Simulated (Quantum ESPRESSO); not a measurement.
# CuS2 (Villamaninite): which magnetic order is lowest, part 2 of 2

A self-consistent run ends on one state, which hangs on the start. Several orders of CuS2 (Villamaninite) are started in Quantum ESPRESSO and their energies compared.

Quantum ESPRESSO 7.5; LDA with U = 6 eV on Cu d (ortho-atomic projectors); plane waves with GBRV 1.5 LDA potentials, no spin-orbit coupling.

So far: Set-up; Run 1 (ferro ++++).

## Step 3: Run 2 (antiferro ++−−)

Input file pw.in:

```
&CONTROL
  calculation = 'scf'
  prefix = 'pwscf'
  outdir = './tmp'
  pseudo_dir = './pseudo'
  disk_io = 'nowf'
/
&SYSTEM
  ibrav = 0
  celldm(1) = 8
  nat = 12
  ntyp = 3
  ecutwfc = 40
  ecutrho = 280
  nbnd = 79
  occupations = 'smearing'
  smearing = 'fd'
  degauss = 0.00367493
  nspin = 2
  starting_magnetization(1) = 0.0526
  starting_magnetization(2) = -0.0526
  starting_magnetization(3) = 0
/
&ELECTRONS
  conv_thr = 2.4d-08
  electron_maxstep = 150
  mixing_beta = 0.3
/
ATOMIC_SPECIES
Cu1    63.5460 cu_lda_v1.2.uspp.F.UPF
Cu2    63.5460 cu_lda_v1.2.uspp.F.UPF
S      32.0600 s_lda_v1.4.uspp.F.UPF
CELL_PARAMETERS alat
   1.3674766885089    0.0000000000000    0.0000000000000
   0.0000000000000    1.3674766885089    0.0000000000000
   0.0000000000000    0.0000000000000    1.3674766885089
ATOMIC_POSITIONS crystal
Cu1     0.0000000000    0.0000000000    0.0000000000
Cu1     0.5000000000    0.0000000000    0.5000000000
Cu2     0.5000000000    0.5000000000    0.0000000000
Cu2     0.0000000000    0.5000000000    0.5000000000
S       0.3987800000    0.3987800000    0.3987800000
S       0.1012200000    0.6012200000    0.8987800000
S       0.8987800000    0.1012200000    0.6012200000
S       0.6012200000    0.8987800000    0.1012200000
S       0.6012200000    0.6012200000    0.6012200000
S       0.8987800000    0.3987800000    0.1012200000
S       0.1012200000    0.8987800000    0.3987800000
S       0.3987800000    0.1012200000    0.8987800000
K_POINTS automatic
4 4 4 0 0 0
HUBBARD {ortho-atomic}
U Cu1-3d 6.0000
U Cu2-3d 6.0000
```

Run with:

```bash
> OMP_NUM_THREADS=1 mpirun -n 4 pw.x -nk 4 -in pw.in > pw.out
```

Output:

```text
[banner, memory and clock lines left out]
Program PWSCF v.7.5 starts

     Message from routine setup:
     using ibrav=0 with symmetry is DISCOURAGED, use correct ibrav instead

     bravais-lattice index     =            0
     lattice parameter (alat)  =       8.0000  a.u.
     unit-cell volume          =    1309.2716 (a.u.)^3
     number of atoms/cell      =           12
     number of atomic types    =            3
     number of electrons       =       124.00
     number of Kohn-Sham states=           79
     kinetic-energy cutoff     =      40.0000  Ry
     charge density cutoff     =     280.0000  Ry
     scf convergence threshold =      2.4E-08
     mixing beta               =       0.3000
     number of iterations used =            8  plain     mixing
     Exchange-correlation=  SLA  PZ   NOGX NOGC
                           (   1   1   0   0   0   0   0)
     Hubbard projectors: ortho-atomic
     Hubbard parameters of DFT+U (Dudarev formulation) in eV:
     U(Cu1-3d) =  6.0000
     U(Cu2-3d) =  6.0000

     Internal variables: lda_plus_u =T, lda_plus_u_kind = 0

     Internal variables: orbital_resolved =F, hub_pot_fix =F, apply_U = F

     celldm(1)=   8.000000  celldm(2)=   0.000000  celldm(3)=   0.000000
     celldm(4)=   0.000000  celldm(5)=   0.000000  celldm(6)=   0.000000

     crystal axes: (cart. coord. in units of alat)
               a(1) = (   1.367477   0.000000   0.000000 )
               a(2) = (   0.000000   1.367477   0.000000 )
               a(3) = (   0.000000   0.000000   1.367477 )

     reciprocal axes: (cart. coord. in units 2 pi/alat)
               b(1) = (  0.731274  0.000000  0.000000 )
               b(2) = (  0.000000  0.731274  0.000000 )
               b(3) = (  0.000000  0.000000  0.731274 )

     PseudoPot. # 1 for Cu read from file:
     cu_lda_v1.2.uspp.F.UPF
     Pseudo is Ultrasoft + core correction, Zval = 19.0

     PseudoPot. # 2 for Cu read from file:
     cu_lda_v1.2.uspp.F.UPF
     Pseudo is Ultrasoft + core correction, Zval = 19.0

     PseudoPot. # 3 for S  read from file:
     s_lda_v1.4.uspp.F.UPF
     Pseudo is Ultrasoft + core correction, Zval =  6.0

     atomic species   valence    mass     pseudopotential
     Cu1              19.00    63.54600     Cu( 1.00)
     Cu2              19.00    63.54600     Cu( 1.00)
     S                 6.00    32.06000     S ( 1.00)

     Starting magnetic structure
     atomic species   magnetization
     Cu1             0.053
     Cu2            -0.053
     S               0.000

      4 Sym. Ops., with inversion, found ( 2 have fractional translation)

   Cartesian axes

     site n.     atom                  positions (alat units)
         1        Cu1    tau(   1) = (   0.0000000   0.0000000   0.0000000  )
         2        Cu1    tau(   2) = (   0.6837383   0.0000000   0.6837383  )
         3        Cu2    tau(   3) = (   0.6837383   0.6837383   0.0000000  )
         4        Cu2    tau(   4) = (   0.0000000   0.6837383   0.6837383  )
         5        S      tau(   5) = (   0.5453224   0.5453224   0.5453224  )
         6        S      tau(   6) = (   0.1384160   0.8221543   1.2290607  )
         7        S      tau(   7) = (   1.2290607   0.1384160   0.8221543  )
         8        S      tau(   8) = (   0.8221543   1.2290607   0.1384160  )
         9        S      tau(   9) = (   0.8221543   0.8221543   0.8221543  )
        10        S      tau(  10) = (   1.2290607   0.5453224   0.1384160  )
        11        S      tau(  11) = (   0.1384160   1.2290607   0.5453224  )
        12        S      tau(  12) = (   0.5453224   0.1384160   1.2290607  )

     number of k points=    30  Fermi-Dirac smearing, width (Ry)=  0.0037
                       cart. coord. in units 2pi/alat
        k(    1) = (   0.0000000   0.0000000   0.0000000), wk =   0.0156250
        k(    2) = (   0.0000000   0.0000000   0.1828185), wk =   0.0312500
        k(    3) = (   0.0000000   0.0000000  -0.3656369), wk =   0.0156250
        k(    4) = (   0.0000000   0.1828185   0.1828185), wk =   0.0625000
        k(    5) = (   0.0000000   0.1828185  -0.3656369), wk =   0.0312500
        [... 25 further k-points ...]

     Dense  grid:   103383 G-vectors     FFT dimensions: (  60,  60,  60)

     Smooth grid:    44713 G-vectors     FFT dimensions: (  48,  45,  48)

     Generating pointlists ...
     new r_m :   0.2390 (alat units)  1.9120 (a.u.) for type    1
     new r_m :   0.2390 (alat units)  1.9120 (a.u.) for type    2
     new r_m :   0.1978 (alat units)  1.5823 (a.u.) for type    3

     Initial potential from superposition of free atoms

     starting charge     119.9997, renormalised to     124.0000

     STARTING HUBBARD OCCUPATIONS:

     =================== HUBBARD OCCUPATIONS ===================
     ------------------------ ATOM    1 ------------------------
     Tr[ns(  1)] (up, down, total) =   5.00000  3.00000  8.00000
     Atomic magnetic moment for atom   1 =   2.00000
     [... lines left out ...]
     ------------------------ ATOM    2 ------------------------
     Tr[ns(  2)] (up, down, total) =   5.00000  3.00000  8.00000
     Atomic magnetic moment for atom   2 =   2.00000
     [... lines left out ...]
     ------------------------ ATOM    3 ------------------------
     Tr[ns(  3)] (up, down, total) =   3.00000  5.00000  8.00000
     Atomic magnetic moment for atom   3 =  -2.00000
     [... lines left out ...]
     ------------------------ ATOM    4 ------------------------
     Tr[ns(  4)] (up, down, total) =   3.00000  5.00000  8.00000
     Atomic magnetic moment for atom   4 =  -2.00000
     [... lines left out ...]
     Number of occupied Hubbard levels =   32.0000

     Atomic wfc used for Hubbard projectors are orthogonalized

     Starting wfcs are   84 randomized atomic wfcs

     Self-consistent Calculation

     iteration #  1     ecut=    40.00 Ry     beta= 0.30
     Davidson diagonalization with overlap
     ethr =  1.00E-02,  avg # of iterations =  5.4

     =================== HUBBARD OCCUPATIONS ===================
     ------------------------ ATOM    1 ------------------------
     Tr[ns(  1)] (up, down, total) =   4.86188  4.35060  9.21248
     Atomic magnetic moment for atom   1 =   0.51128
     [... lines left out ...]
     ------------------------ ATOM    2 ------------------------
     Tr[ns(  2)] (up, down, total) =   4.86188  4.35060  9.21248
     Atomic magnetic moment for atom   2 =   0.51128
     [... lines left out ...]
     ------------------------ ATOM    3 ------------------------
     Tr[ns(  3)] (up, down, total) =   4.35015  4.86175  9.21191
     Atomic magnetic moment for atom   3 =  -0.51160
     [... lines left out ...]
     ------------------------ ATOM    4 ------------------------
     Tr[ns(  4)] (up, down, total) =   4.35015  4.86175  9.21191
     Atomic magnetic moment for atom   4 =  -0.51160
     [... lines left out ...]
     Number of occupied Hubbard levels =   36.8488

     Threshold (ethr) on eigenvalues was too large:
     Diagonalizing with lowered threshold

     Davidson diagonalization with overlap
     ethr =  9.53E-04,  avg # of iterations =  2.8

     total energy              =   -1806.11428973 Ry
     estimated scf accuracy    <       1.64688048 Ry

     total magnetization       =     0.00 Bohr mag/cell
     absolute magnetization    =     2.89 Bohr mag/cell

     iteration #  2     ecut=    40.00 Ry     beta= 0.30
     Davidson diagonalization with overlap
     ethr =  1.33E-03,  avg # of iterations =  2.9

     total energy              =   -1806.58543395 Ry
     estimated scf accuracy    <       0.95381891 Ry

     total magnetization       =    -0.00 Bohr mag/cell
     absolute magnetization    =     0.80 Bohr mag/cell

     [... further iterations left out ...]

     iteration # 15     ecut=    40.00 Ry     beta= 0.30
     Davidson diagonalization with overlap
     ethr =  2.78E-09,  avg # of iterations =  5.0

     total energy              =   -1806.64193012 Ry
     estimated scf accuracy    <       0.00000230 Ry

     total magnetization       =    -0.00 Bohr mag/cell
     absolute magnetization    =     0.00 Bohr mag/cell

     iteration # 16     ecut=    40.00 Ry     beta= 0.30
     Davidson diagonalization with overlap
     ethr =  1.85E-09,  avg # of iterations =  2.0

     Magnetic moment per site  (integrated on atomic sphere of radius R)
     atom   1 (R=0.239)  charge= 17.6203  magn=  0.0000
     atom   2 (R=0.239)  charge= 17.6203  magn=  0.0000
     atom   3 (R=0.239)  charge= 17.6204  magn= -0.0000
     atom   4 (R=0.239)  charge= 17.6204  magn= -0.0000
     atom   5 (R=0.198)  charge=  2.9513  magn= -0.0001
     atom   6 (R=0.198)  charge=  2.9513  magn= -0.0001
     atom   7 (R=0.198)  charge=  2.9513  magn=  0.0000
     atom   8 (R=0.198)  charge=  2.9513  magn=  0.0000
     atom   9 (R=0.198)  charge=  2.9513  magn= -0.0001
     atom  10 (R=0.198)  charge=  2.9513  magn= -0.0001
     atom  11 (R=0.198)  charge=  2.9513  magn=  0.0000
     atom  12 (R=0.198)  charge=  2.9513  magn=  0.0000

     End of self-consistent calculation

     =================== HUBBARD OCCUPATIONS ===================
     ------------------------ ATOM    1 ------------------------
     Tr[ns(  1)] (up, down, total) =   4.77594  4.77591  9.55186
     Atomic magnetic moment for atom   1 =   0.00003
     [... lines left out ...]
     ------------------------ ATOM    2 ------------------------
     Tr[ns(  2)] (up, down, total) =   4.77594  4.77591  9.55186
     Atomic magnetic moment for atom   2 =   0.00003
     [... lines left out ...]
     ------------------------ ATOM    3 ------------------------
     Tr[ns(  3)] (up, down, total) =   4.77592  4.77595  9.55186
     Atomic magnetic moment for atom   3 =  -0.00003
     [... lines left out ...]
     ------------------------ ATOM    4 ------------------------
     Tr[ns(  4)] (up, down, total) =   4.77592  4.77595  9.55186
     Atomic magnetic moment for atom   4 =  -0.00003
     [... lines left out ...]
     Number of occupied Hubbard levels =   38.2074

     [... lines left out ...]
     the Fermi energy is     8.9787 ev

!    total energy              =   -1806.64193056 Ry
     estimated scf accuracy    <       0.00000002 Ry
     smearing contrib. (-TS)   =      -0.00339248 Ry
     internal energy E=F+TS    =   -1806.63853808 Ry

     The total energy is F=E-TS. E is the sum of the following terms:
     one-electron contribution =   -1494.23177891 Ry
     hartree contribution      =     806.25721867 Ry
     xc contribution           =    -220.72842062 Ry
     ewald contribution        =    -898.31099448 Ry
     Hubbard energy            =       0.37543726 Ry

     total magnetization       =    -0.00 Bohr mag/cell
     absolute magnetization    =     0.00 Bohr mag/cell

     convergence has been achieved in  16 iterations
```

It took 2.6 min on 4 MPI ranks of AMD EPYC 9R14 (Zen 4), shared host; peak memory 1.4 GiB; 11 min of CPU time.

Spin moment in the atom's sphere by atom:

| atom | spin moment in the atom's sphere (μB) |
| --- | --- |
| Cu1 | 0.0000 |
| Cu2 | 0.0000 |
| Cu3 | 0.0000 |
| Cu4 | 0.0000 |
| S5 | -0.0001 |
| S6 | -0.0001 |
| S7 | 0.0000 |
| S8 | 0.0000 |
| S9 | -0.0001 |
| S10 | -0.0001 |
| S11 | 0.0000 |
| S12 | 0.0000 |

This step gave:

```yaml
smearing_term_ts: 0.04616 eV
magnetization: 0 μB
absolute_magnetization: 0 μB
final_state: non-magnetic
```

## Step 4: Run 3, typed as ferri +++−

pw.in: that of step 3 with these lines changed.

```diff
@@ -14,3 +14,3 @@
   ecutrho = 280
-  nbnd = 79
+  nbnd = 80
   occupations = 'smearing'
@@ -39,3 +39,3 @@
 Cu1     0.5000000000    0.0000000000    0.5000000000
-Cu2     0.5000000000    0.5000000000    0.0000000000
+Cu1     0.5000000000    0.5000000000    0.0000000000
 Cu2     0.0000000000    0.5000000000    0.5000000000
```

Output:

```text
     [... lines left out ...]
Program PWSCF v.7.5 starts
     [... lines left out ...]
     number of atoms/cell      =           12
     [... lines left out ...]
     number of electrons       =       124.00
     number of Kohn-Sham states=           80
     kinetic-energy cutoff     =      40.0000  Ry
     charge density cutoff     =     280.0000  Ry
     scf convergence threshold =      2.4E-08
     [... lines left out ...]
      6 Sym. Ops., with inversion, found ( 4 have fractional translation)
     [... lines left out ...]
     number of k points=    14  Fermi-Dirac smearing, width (Ry)=  0.0037
     [... lines left out ...]
     iteration # 17     ecut=    40.00 Ry     beta= 0.30
     [... lines left out ...]
     Magnetic moment per site  (integrated on atomic sphere of radius R)
     atom   1 (R=0.239)  charge= 17.6203  magn=  0.0000
     atom   2 (R=0.239)  charge= 17.6203  magn=  0.0000
     atom   3 (R=0.239)  charge= 17.6203  magn=  0.0000
     atom   4 (R=0.239)  charge= 17.6203  magn= -0.0000
     atom   5 (R=0.198)  charge=  2.9513  magn= -0.0000
     atom   6 (R=0.198)  charge=  2.9513  magn= -0.0000
     atom   7 (R=0.198)  charge=  2.9513  magn= -0.0000
     atom   8 (R=0.198)  charge=  2.9513  magn=  0.0001
     atom   9 (R=0.198)  charge=  2.9513  magn= -0.0000
     atom  10 (R=0.198)  charge=  2.9513  magn= -0.0000
     atom  11 (R=0.198)  charge=  2.9513  magn= -0.0000
     atom  12 (R=0.198)  charge=  2.9513  magn=  0.0001
     [... lines left out ...]
     Tr[ns(  1)] (up, down, total) =   4.77594  4.77594  9.55188
     [... lines left out ...]
     Tr[ns(  2)] (up, down, total) =   4.77594  4.77594  9.55188
     [... lines left out ...]
     Tr[ns(  3)] (up, down, total) =   4.77594  4.77594  9.55188
     [... lines left out ...]
     Tr[ns(  4)] (up, down, total) =   4.77593  4.77594  9.55187
     [... lines left out ...]
     the Fermi energy is     8.9786 ev
!    total energy              =   -1806.64193059 Ry
     estimated scf accuracy    <          3.1E-09 Ry
     smearing contrib. (-TS)   =      -0.00339266 Ry
     [... lines left out ...]
     total magnetization       =     0.00 Bohr mag/cell
     absolute magnetization    =     0.00 Bohr mag/cell
     convergence has been achieved in  17 iterations
```

Wall time 88 s (4 MPI ranks); peak memory 1.1 GiB; 5.9 min of CPU time.

Spin moment in the atom's sphere by atom:

| atom | spin moment in the atom's sphere (μB) |
| --- | --- |
| Cu1 | 0.0000 |
| Cu2 | 0.0000 |
| Cu3 | 0.0000 |
| Cu4 | 0.0000 |
| S5 | 0.0000 |
| S6 | 0.0000 |
| S7 | 0.0000 |
| S8 | 0.0001 |
| S9 | 0.0000 |
| S10 | 0.0000 |
| S11 | 0.0000 |
| S12 | 0.0001 |

This step gave:

| Property | Result |
| --- | --- |
| smearing term TS | 0.04616 eV |
| magnetization | 0 μB |
| absolute magnetization | 0 μB |
| final state | non-magnetic |

## Step 5: Ranking

An order is kept where moments of 0.15 μB or more survive with the typed signs; meshes match where a doubled cell samples the same k points as the first cell.

Orders:

| start | final state | typed order kept | energy over the lowest (meV a seeded atom) | largest site moment (μB) | net moment (μB a cell of the first run) | mesh matched | CPU time (s) |
| --- | --- | --- | --- | --- | --- | --- | --- |
| ferro ++++ | non-magnetic | no | 0 | 0 | 0 | yes | 313.4 |
| antiferro ++-- | non-magnetic | no | 0 | 0 | 0 | yes | 631.3 |
| ferri +++- | non-magnetic | no | 0 | 0 | 0 | yes | 351.2 |

## Step 6: Occupations of the corrected shells in the lowest state

Occupations of the Hubbard shells:

| block | type | shell | spin | electrons | occupation numbers |
| --- | --- | --- | --- | --- | --- |
| 1 | Cu | 3d | up | 4.776 | 0.936 0.936 0.966 0.968 0.968 |
| 1 | Cu | 3d | down | 4.776 | 0.936 0.936 0.966 0.968 0.968 |
| 2 | Cu | 3d | up | 4.776 | 0.936 0.936 0.966 0.968 0.968 |
| 2 | Cu | 3d | down | 4.776 | 0.936 0.936 0.966 0.968 0.968 |
| 3 | Cu | 3d | up | 4.776 | 0.936 0.936 0.966 0.968 0.968 |
| 3 | Cu | 3d | down | 4.776 | 0.936 0.936 0.966 0.968 0.968 |
| 4 | Cu | 3d | up | 4.776 | 0.936 0.936 0.966 0.968 0.968 |
| 4 | Cu | 3d | down | 4.776 | 0.936 0.936 0.966 0.968 0.968 |

## Step 7: What came out

```yaml
lowest_state_found: non-magnetic (from ferro ++++, antiferro ++-- and ferri +++-)
largest_site_moment: 0 μB
```

What this shows: The lowest state carries no moment, and no start kept one. Only these 3 starts were compared; other wavevectors, canted and longer-period orders were not.

[Logs and program files are shortened in this print: banners, set-up blocks, solver, clock and traceback lines can be left out without a mark of their own.]

[Logs are printed without paths, hosts, clocks, repeated set-up lines and the standing remarks that a program may print on its own settings, such as how far it seeks lower states.]

[Hosts, paths, dates, database ids (printed as entryN), source tags and the programs' standing remarks are cut or masked in the printed files.]

[Where a cell is said to come from a database of computed structures, the database is the Materials Project.]
